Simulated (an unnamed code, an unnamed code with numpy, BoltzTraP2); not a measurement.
# SiC (Moissanite 3C): band edges, effective masses and transport, part 2 of 3

Aim: where do the bands of SiC (Moissanite 3C) have their extrema, how heavy are electrons and holes, and what Seebeck coefficient follows?

unnamed code; DFT LDA, scalar-relativistic, plane waves, PAW.

So far, gap on the ground-state mesh (eV): step 2 (a first look on a coarse mesh) 1.32; step 3 (relaxing cell and atoms, k-mesh 10×10×10, smearing width 0.02 eV) 1.30. The relaxed cell has a = 4.329 Å (conventional setting).

**5. Band mesh and path**

A mesh of 24×24×24 points at fixed density shows where the extrema lie and feeds the interpolation.

File input.yaml:

```yaml
crystal:
  lattice:
    - [0.0, 2.1644841104, 2.1644841104]
    - [2.1644841104, 0.0, 2.1644841104]
    - [2.1644841104, 2.1644841104, 0.0]
  atoms:
    - { symbol: Si, position: [0.0, 0.0, 0.0] }
    - { symbol: C, position: [0.75, 0.75, 0.75] }
kpoints:
  mp_grid: { grid: [10, 10, 10] }
  band_path:
    path:
      - [[0.0, 0.0, 0.0], [-0.5, -0.5, 0.0], [-0.375, -0.375, 0.25]]
      - [[-0.375, 0.0, 0.375], [0.0, 0.0, 0.0], [0.0, 0.0, 0.5], [-0.5, -0.25, 0.25], [-0.5, -0.5, 0.0]]
    npoints: 8
hamiltonian:
  xc: lda
scf:
  occupations: { method: gaussian, width: 0.01 }
  n_extra_bands: 8
output:
  eigenvalues: true
  boltztrap: { nscf_kmesh: [24, 24, 24] }
checkpoint:
  read: start.run
  write: ck
  compress: false
  write_wavefunctions: false
  write_every: 100000
```

Started as:

```
$ dft run input.yaml --threads 2 --pin off --max-ram 5120MiB --backend cpu --events-out ev --progress --plain --runs-dir out
```

Numbers of over 12 decimals in the logs are rounded to 6 here.

Log:

```text
[...]
Crystal: 2 atoms, lattice volume = 20.281 Å³
Basis set: ecut = 420 eV, 411 PW (Γ)
Bands: 12, of which v1, the nominal top of the filled ones, is band 4 counted from 1 (3 counted from 0)
Symmetry: 24 space group operations
[...]
k-points: 47 of 1000 (time reversal used)
[...]
SCF iter   2: F=-852.200550 eV  HF=-852.200550 eV  |F-HF|=6.14e-12  |Δ(HF+E_count)|=  4.37e-10  Δρ=1.78e-7  dr2=7.35e-12  ethr=1.00e-12  ⟨swp⟩=4.1  Hψ=1827  notcnv=0
SCF 1 converged in 2 iterations: F = -852.200550 eV  dr2 = 7.35e-12
[...]
NSCF: frozen V_eff on 50 k-points
[...]
SCF converged after 2 iterations
Free energy (F): -852.200550 eV
[...]
Internal energy: -852.200550 eV  (E = F + TS)
E sigma→0 (E₀):  -852.200550 eV
Fermi energy:    10.147404 eV
[...]
--- Band table (eV; the first three rows and the last of 47) ---
  k-point 0: bands = [-5.9791, 9.4972, 9.4972, 9.4972, 16.0003, 16.8350, 16.8350, 16.8350, ... 4 higher]
  k-point 1: bands = [-5.7800, 8.4967, 9.3627, 9.3627, 16.1820, 17.0800, 17.0800, 17.1614, ... 4 higher]
  k-point 2: bands = [-5.1906, 6.3676, 9.0531, 9.0531, 15.8286, 17.4354, 17.4354, 18.3757, ... 4 higher]
  k-point 46: bands = [-0.5546, 2.3117, 4.5932, 4.8298, 14.1470, 17.5580, 19.6034, 20.7246, ... 4 higher]
```

Wall time 3.6 s (2 threads of Arm Neoverse V2, shared host); peak memory 0.28 GiB; 7 s of CPU time.

Electronic bands along the path, in eV, zero at the Fermi level of the run; v1 is the highest filled band, c1 the lowest empty one:

```csv
point,v3,v2,v1,c1,c2
Γ,-0.65,-0.65,-0.65,5.85,6.69
halfway,-3.95,-2.61,-2.61,3.39,5.68
X,-8.53,-3.88,-3.88,0.65,3.61
halfway,-8.37,-4.95,-3.73,1.40,4.62
U,-7.98,-6.32,-3.28,2.41,7.12
jump to K,-7.98,-6.32,-3.28,2.41,7.12
halfway,-5.12,-3.62,-1.19,6.13,7.30
Γ,-0.65,-0.65,-0.65,5.85,6.69
halfway,-4.96,-1.26,-1.26,5.46,7.28
L,-9.31,-1.71,-1.71,4.91,6.57
halfway,-8.59,-4.39,-2.95,4.56,6.68
W,-7.71,-5.76,-5.43,4.52,8.88
halfway,-8.21,-4.79,-4.77,2.37,5.33
X,-8.53,-3.88,-3.88,0.65,3.61
```

The electronic bands as a text plot (rows in eV, shown from -8.7 to 3.6 only):

```
    3.4 |     ++     +     +
    2.8 |
    2.3 |       ++       ++                                  +
    1.8 |               +                                     +
    1.3 |         +    +                                       +
    0.8 |          ++++                                         +
    0.3 |
   -0.2 |
   -0.7 |**                      **********
   -1.2 |  **                   *    *  *  ****
   -1.8 |  ***                **   **          *****
   -2.3 |                   **   ****    **         **
   -2.8 |    ***           *                        * *
   -3.3 |       **       **                *         *
   -3.8 |     **  *******       ***                    *        *
   -4.3 |             *                               * *     **
   -4.8 |              *      **            *            *   *
   -5.3 |       **      *       *                      *  ***
   -5.8 |                *  **                          ****
   -6.4 |         *       **  **             **
   -6.9 |
   -7.4 |                   **
   -7.9 |          **    ***                   *        *****
   -8.4 |            ****                             **     ****
         Γ           X  U|K            Γ         L        W     X
```

The path shows an indirect gap of 1.30 eV (valence top at Γ, conduction bottom at X). The least direct gap is 4.53 eV.

**6. Curvature at the band edges**

The curvature is taken from levels at small steps around each extremum, in 13 directions and at two step lengths.

input.yaml, the sections that differ from step 5:

```yaml
kpoints:
  mp_grid: { grid: [10, 10, 10] }
output:
  eigenvalues: true
  eigenstates:
    kpoints:
      - [0.0, -0.5, -0.5]
      - [0.0, -0.497244093, -0.497244093]
      - [0.002755907, -0.5, -0.497244093]
      - [0.002755907, -0.497244093, -0.5]
      - [0.00194872, -0.49805128, -0.496102559]
      - [-0.00194872, -0.49805128, -0.5]
      - [0.00194872, -0.496102559, -0.49805128]
      - [-0.00194872, -0.5, -0.49805128]
      [... 98 more points cut here ...]
# crystal, hamiltonian, scf, checkpoint: as in step 5
```

Log:

```text
[...]
Crystal: 2 atoms, lattice volume = 20.281 Å³
Basis set: ecut = 420 eV, 411 PW (Γ)
Bands: 12, of which v1, the nominal top of the filled ones, is band 4 counted from 1 (3 counted from 0)
Symmetry: 24 space group operations
[...]
k-points: 47 of 1000 (time reversal used)
[...]
SCF iter   2: F=-852.200550 eV  HF=-852.200550 eV  |F-HF|=6.14e-12  |Δ(HF+E_count)|=  4.37e-10  Δρ=1.78e-7  dr2=7.35e-12  ethr=1.00e-12  ⟨swp⟩=4.1  Hψ=1827  notcnv=0
SCF 1 converged in 2 iterations: F = -852.200550 eV  dr2 = 7.35e-12
[...]
SCF converged after 2 iterations
Free energy (F): -852.200550 eV
[...]
Internal energy: -852.200550 eV  (E = F + TS)
E sigma→0 (E₀):  -852.200550 eV
Fermi energy:    10.147404 eV
[...]
--- Band table (eV; the first three rows and the last of 47) ---
  k-point 0: bands = [-5.9791, 9.4972, 9.4972, 9.4972, 16.0003, 16.8350, 16.8350, 16.8350, ... 4 higher]
  k-point 1: bands = [-5.7800, 8.4967, 9.3627, 9.3627, 16.1820, 17.0800, 17.0800, 17.1614, ... 4 higher]
  k-point 2: bands = [-5.1906, 6.3676, 9.0531, 9.0531, 15.8286, 17.4354, 17.4354, 18.3757, ... 4 higher]
  k-point 46: bands = [-0.5546, 2.3117, 4.5932, 4.8298, 14.1470, 17.5580, 19.6034, 20.7246, ... 4 higher]
```

Wall time 1.4 s (2 threads); peak memory 0.25 GiB.

This step gave:

* gap: 1.300 eV
* least direct gap at the extrema: 4.532 eV

Principal masses from central differences at 0.008 and 0.03 1/Å; none where several bands meet, where no mass tensor could be fitted or where the gap at the point is too small for a parabola. Band extrema:

```csv
band,point,k1,k2,k3,valleys in the zone,degeneracy,E - E_VBM (eV),direct gap there (eV),m1 (m_e),m2 (m_e),m3 (m_e),DOS mass of one valley (m_e),conductivity mass (m_e),non-parabolicity (1/eV)
conduction,X,0,-0.5,-0.5,3,1,1.3,4.532,0.226,0.226,0.676,0.325,0.29,-
valence,Γ,0,0,0,1,3,0,6.503,-,-,-,-,-,-
```

Cartesian directions of the cell. Directional masses, by row:

```csv
band,point,branch from the edge,offset from the edge (eV),m along 100 (m_e),m along 010 (m_e),m along 001 (m_e),m along 110 (m_e),m along 101 (m_e),m along 011 (m_e),m along 111 (m_e)
conduction,X,1,0,0.676,0.226,0.226,0.338,0.338,0.226,0.29
valence,Γ,1,0,0.592,0.592,0.592,16.3,16.3,16.3,1.66
valence,Γ,2,0,0.592,0.592,0.592,0.592,0.592,0.592,1.66
valence,Γ,3,0,0.389,0.389,0.389,0.238,0.238,0.238,0.211
```

Band alignment, in eV, zero at the valence-band maximum:

```csv
,energy (eV)
conduction X,1.30
valence Γ,0.00
valence Γ,0.00
valence Γ,0.00
```

The refined gap is 1.300 eV, within a few meV of the value on the ground-state mesh. The valence top is threefold here, which spin–orbit coupling would split.

**7. Boltzmann transport at constant relaxation time**

Boltzmann transport with one relaxation time: doping only moves the chemical potential, and τ drops out of the Seebeck and Hall coefficients.

This step: DFT LDA, scalar-relativistic, plane waves, PAW (unnamed code with numpy post-processing).

Numbers from this step:

```
hole density-of-states mass at 300 K     : 3.43 m_e, all valleys
electron density-of-states mass at 300 K : 0.684 m_e, all valleys; rough where light
gap used                                 : 1.300 eV
```

Rigid bands, constant relaxation time; rows that the mesh does not resolve are left out; x, y and z agree. Transport, by row, the first 40 of 47 rows:

```csv
T (K),"doping (cm^-3, + holes)",mu - E_VBM (eV),S x (uV/K),sigma/tau x (1/(Ω m s)),kappa_e/tau x (W/(m K s)),S² sigma/tau x (W/(m K² s)),"R_H, B along z (cm³/C)",Lorenz number (1e-8 V²/K²),conductivity mass (m_e),minority/majority carriers,mean S with tau ~ 1/DOS (uV/K)
300,-1.00e21,1.788,-21.7,7.81e19,5.64e14,3.69e10,-0.0057,2.41,0.361,1.50e-31,-10.6
300,-3.00e20,1.528,-46.1,2.60e19,1.83e14,5.53e10,-0.0192,2.35,0.325,1.10e-26,-27.1
300,-1.00e20,1.408,-89.5,9.12e18,5.97e13,7.30e10,-0.0577,2.18,0.309,3.50e-24,-63.5
300,-1.00e19,1.298,-249.6,9.48e17,5.35e12,5.90e10,-0.572,1.88,0.297,2.50e-21,-202.1
300,-3.00e18,1.262,-349.7,2.85e17,1.58e12,3.49e10,-1.91,1.84,0.296,3.30e-20,-299.8
300,-1.00e18,1.232,-443.3,9.52e16,5.23e11,1.87e10,-5.71,1.83,0.296,3.10e-19,-392.7
300,-1.00e17,1.172,-641.2,9.52e15,5.21e10,3.92e9,-57.1,1.82,0.296,3.20e-17,-590.4
300,1.00e17,0.1907,830.5,4.90e15,2.41e10,3.38e9,49.8,1.64,0.575,3.20e-17,794.7
300,1.00e18,0.1311,632.2,4.90e16,2.41e11,1.96e10,4.98,1.64,0.576,3.20e-19,596.4
300,3.00e18,0.1026,537.6,1.47e17,7.24e11,4.24e10,1.66,1.64,0.576,3.60e-20,501.9
300,1.00e19,0.071,434.2,4.88e17,2.42e12,9.20e10,0.496,1.65,0.577,3.20e-21,398.8
300,3.00e19,0.0415,340.4,1.46e18,7.28e12,1.69e11,0.164,1.67,0.581,3.30e-22,305.9
300,1.00e20,0.0063,240,4.76e18,2.46e13,2.74e11,0.0481,1.72,0.592,2.60e-23,208
300,3.00e20,-0.0338,154.4,1.36e19,7.66e13,3.25e11,0.0151,1.87,0.62,1.80e-24,126.6
300,1.00e21,-0.106,80.5,4.16e19,2.70e14,2.69e11,0.00416,2.16,0.678,3.40e-26,60.1
600,-1.00e21,1.783,-43.3,7.75e19,1.09e15,1.45e11,-0.0057,2.35,0.364,4.50e-16,-22.2
600,-3.00e20,1.519,-88.4,2.57e19,3.35e14,2.01e11,-0.0192,2.18,0.329,2.50e-13,-57.1
600,-1.00e20,1.388,-154.6,8.92e18,1.07e14,2.13e11,-0.0577,2,0.316,9.30e-12,-116.1
600,-3.00e19,1.297,-245.8,2.73e18,3.09e13,1.65e11,-0.192,1.89,0.31,1.80e-10,-200.8
600,-1.00e19,1.232,-336.6,9.15e17,1.02e13,1.04e11,-0.576,1.85,0.308,1.90e-9,-289
600,-3.00e18,1.167,-439,2.75e17,3.03e12,5.30e10,-1.92,1.83,0.307,2.30e-8,-390.3
600,-1.00e18,1.109,-533.3,9.18e16,1.01e12,2.61e10,-5.75,1.83,0.307,2.10e-7,-484.3
600,-1.00e17,0.9894,-731.5,9.18e15,1.01e11,4.91e9,-57.5,1.83,0.307,2.10e-5,-682.4
600,1.00e17,0.4322,914.6,4.37e15,4.50e10,3.66e9,45.1,1.71,0.645,2.10e-5,880
600,1.00e18,0.3131,716.3,4.37e16,4.42e11,2.24e10,4.51,1.69,0.645,2.10e-7,682.7
600,3.00e18,0.2562,621.7,1.31e17,1.33e12,5.07e10,1.5,1.69,0.645,2.30e-8,588
600,1.00e19,0.1937,518.1,4.36e17,4.42e12,1.17e11,0.451,1.69,0.646,2.10e-9,484.5
600,3.00e19,0.136,423.8,1.31e18,1.33e13,2.35e11,0.15,1.7,0.647,2.30e-10,390.4
600,1.00e20,0.0705,321.4,4.33e18,4.46e13,4.47e11,0.0446,1.72,0.651,1.90e-11,288.7
600,3.00e20,0.0046,230.6,1.28e19,1.36e14,6.78e11,0.0146,1.78,0.663,1.80e-12,199.5
600,1.00e21,-0.0897,139.6,4.07e19,4.71e14,7.92e11,0.00422,1.93,0.693,8.60e-14,113.2
900,-1.00e21,1.774,-64.3,7.68e19,1.57e15,3.18e11,-0.00569,2.27,0.367,8.80e-11,-34.6
900,-3.00e20,1.502,-124.1,2.52e19,4.68e14,3.88e11,-0.0192,2.06,0.335,9.80e-9,-85.2
900,-1.00e20,1.355,-200.7,8.70e18,1.51e14,3.50e11,-0.0578,1.93,0.324,2.00e-7,-156.4
900,-3.00e19,1.238,-297.1,2.65e18,4.43e13,2.34e11,-0.192,1.86,0.319,2.90e-6,-249.4
900,-1.00e19,1.146,-389.5,8.87e17,1.47e13,1.35e11,-0.577,1.84,0.318,2.90e-5,-340.6
900,-3.00e18,1.05,-492.2,2.67e17,4.52e12,6.46e10,-1.92,1.88,0.317,3.30e-4,-443.1
900,-1.00e18,0.9643,-584.1,8.93e16,1.85e12,3.05e10,-5.73,2.3,0.317,0.003,-536.9
900,-1.00e17,0.802,-612.3,1.20e16,3.04e12,4.52e9,-37.8,28,-,0.2,-698.8
900,1.00e17,0.6754,397.1,7.30e15,4.81e12,1.15e9,-3.41,73.2,-,0.2,-480.2
```

Mean of the diagonal. Table of Seebeck coefficient by p-type doping:

```csv
p-type doping (cm^-3),300 K (μV/K),600 K (μV/K),900 K (μV/K)
1.0e17,830,915,397
1.0e18,632,716,754
3.0e18,538,622,670
1.0e19,434,518,567
3.0e19,340,424,473
1.0e20,240,321,370
3.0e20,154,231,278
1.0e21,80.5,140,181
```

Table of density of states by energy, zero at the valence-band maximum; read off at these points:

energy (eV), density of states (states/eV/cell) and a bar:
```
    -1.50       1.04 #############################
    -1.44       1.06 #############################
    -1.40       1.04 #############################
    -1.30       1.03 ############################
    -1.24       1.07 ##############################
    -1.20       1.05 #############################
    -1.10       1.04 #############################
    -1.06       1.08 ##############################
    -1.00       0.81 ######################
    -0.90       0.67 ###################
    -0.80       0.67 ##################
    -0.70       0.54 ###############
    -0.60       0.50 ##############
    -0.50       0.45 #############
    -0.40       0.39 ###########
    -0.30       0.38 ###########
    -0.20       0.32 #########
    -0.10       0.23 ######
     0.00       0.03 #
     0.10       0.00 
     0.20       0.00 
     0.30       0.00 
     0.40       0.00 
     0.50       0.00 
     0.60       0.00 
     0.70       0.00 
     0.80       0.00 
     0.90       0.00 
     1.00       0.00 
     1.10       0.00 
     1.20       0.00 
     1.30       0.00 
     1.40       0.03 #
     1.50       0.03 #
     1.60       0.06 ##
     1.70       0.05 #
     1.80       0.07 ##
     1.90       0.07 ##
     2.00       0.09 ##
     2.10       0.12 ###
     2.20       0.12 ###
     2.30       0.12 ###
     2.40       0.17 #####
     2.50       0.13 ####
     2.60       0.15 ####
     2.70       0.19 #####
     2.80       0.19 #####
```

Settings: bands on 24×24×24 points, 2526 star functions (5 a point), sums on 120×120×120; no shift of the gap.

The thermal density-of-states mass of electrons, 0.68 mₑ, agrees with 0.68 mₑ from the curvature and the valley count.

**8. The same bands in BoltzTraP2**

BoltzTraP2 reads the same dense bands, as an independent check.

This step: DFT LDA, scalar-relativistic, plane waves, PAW; rigid bands, constant relaxation time (BoltzTraP2 26.3.1).

Started as:

```
$ btp2 -vv -n 2 interpolate -m 5 -e -0.1 -E 0.1 boltztrap.boltztrap
$ btp2 -vv -n 2 integrate interpolation.bt2 300:1000:300
```

Log:

```text
[... loader messages cut ...]
INFO    │ successfully loaded a VASP calculation
INFO    │ Fermi energy: 0.372910
INFO    │ Number of independent second-order linear response tensors: 1
INFO    │ Nvalence (before BANDANA) = 8.0
INFO    │ BANDANA output
INFO    │ 1 0.030590 0.349014 True
INFO    │ 2 0.136193 0.349014 True
INFO    │ 3 0.173161 0.349014 True
INFO    │ 4 0.396806 0.611054 True
INFO    │ Nvalence (after BANDANA chops off low and high lying bands) = 6.0
INFO    │ there are 413 irreducible k points in the input
INFO    │ 2065 irreducible k points have been requested
INFO    │ 48 unique rotations
INFO    │ 99120 total k points in the sphere
INFO    │ 2389 irreducible k points have been generated
INFO    │ the interpolation took 1.38 s
INFO    │ about to save the results to <dir>
INFO    │ saving the results took 0.109 s
INFO    │ successfully loaded a BT2 calculation
INFO    │ Fermi energy: 0.372910
INFO    │ sucessfully loaded interpolation.bt2
INFO    │ rebuilding the bands took 0.771 s
INFO    │ computing the DOS took 0.472 s
INFO    │ smoothing the DOS took 0.000652 s
INFO    │ Temperatures: [300. 600. 900.]
INFO    │ Fermi level from DFT: 0.372910
INFO    │ Refined Fermi level: 0.373001
INFO    │ Intrinsic chemical potential for each T: [0.37300114 0.37300114 0.37300114]
INFO    │ Chemical potentials: [0.05712209 0.05759674 0.05807139 ... 0.58398272 0.58445737 0.58493202]
INFO    │ computing the FD moments took 0.361 s
INFO    │ trace output file: interpolation.trace
INFO    │ conductivity/seebeck output file: interpolation.condtens
INFO    │ Hall coefficient output file: interpolation.halltens
INFO    │ JSON output file: interpolation.btj
```

Wall time 6.4 s (2 threads); peak memory 0.56 GiB; 7.2 s of CPU time.

(Part 2 of 3 ends here.)

[Launcher and loader lines and one remark on files are left out of these logs.]

[Logs are printed without paths, hosts, clocks, repeated set-up lines and the standing remarks that a program may print on its own settings, such as how far it seeks lower states.]

[Hosts, paths, dates, database ids (printed as entryN), source tags and the programs' standing remarks are cut or masked in the printed files.]
